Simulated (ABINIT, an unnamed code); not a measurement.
CdSe (F-43m), treated twice.

```cif
data_structure
_symmetry_space_group_name_H-M 'P 1'
_symmetry_Int_Tables_number 1
_cell_length_a 4.3420
_cell_length_b 4.3420
_cell_length_c 4.3420
_cell_angle_alpha 60.000
_cell_angle_beta 60.000
_cell_angle_gamma 60.000
_cell_volume 57.88
loop_
_atom_site_label
_atom_site_type_symbol
_atom_site_fract_x
_atom_site_fract_y
_atom_site_fract_z
_atom_site_occupancy
Cd1 Cd 0.00000 0.00000 0.00000 1
Se2 Se 0.75000 0.75000 0.75000 1
```

The cell and positions are those that the Materials Project relaxed with its own functionals (PBE, PBE+U or r2SCAN), kept fixed.

The first (ABINIT, G0W0 on PBE, norm-conserving files, 4×4×4 mesh, 232 bands, screening to 247.6 eV, Godby-Needs plasmon pole) moved the gap on the mesh from 0.55 eV to 1.19 eV.

Q: What gap does the second give (unnamed code, G0W0 on PBE, norm-conserving files, 4×4×4 mesh, 232 bands, screening to 247.62 eV, Godby-Needs plasmon pole)?

1.13 eV, that is −0.05 eV from the first. The unnamed code solves the quasiparticle equation, where the first program linearises it; linearised, the unnamed code gives 1.135 eV. The starting gaps are 0.547 eV and 0.534 eV, so the corrections differ by −0.040 eV. No run here separates the causes.

In the G0W0 run levels were corrected at 1 k point alone, so a gap called «on the mesh» is the least over those, and an edge elsewhere would be missed.

The 4×4×4 mesh is coarse for this cell (its supercell is 17 Å along the shortest edge). The RPA ε∞ on it, from the PBE start, is 52.39; such meshes misread the long-range screening, most where the gap is narrow.

Measured cost of this study's runs, whether or not they are used above (PBE, CdSe, 2 atoms), on shared hosts:

| program | run | k-mesh | cutoff | bands | empty bands | screening cutoff | frequencies | hardware | wall time |
| --- | --- | --- | --- | --- | --- | --- | --- | --- | --- |
| unnamed code | G0W0 | 4×4×4 | 1306.2 eV | – | 210 | 247.6 eV | plasmon pole | 8 threads of AMD EPYC 9B45 (Zen 5) | 11 s |

Each time is that of one step. Some steps read the files of earlier runs, which need not all be listed here.

[Paths, hosts, dates, memory and timing lines, banners, echoed tables and standing remarks are left out of the program output.]

[Logs are printed without paths, hosts, clocks, repeated set-up lines and the standing remarks that a program may print on its own settings, such as how far it seeks lower states.]

[Runs of the session that timed out or met a known fault of the program may be left out.]

[Hosts, paths, dates, database ids (printed as entryN), source tags and the programs' standing remarks are cut or masked in the printed files.]

[G0W0 gaps are taken among the corrected bands and points alone; a level outside them can change the order at an edge.]

[Where the unnamed code stands beside ABINIT at settings called matched, ABINIT's density can come from a denser mesh and the files from another edition; pairs whose starting gaps differed by over 0.03 eV were left out, so agreement reads better than it is.]
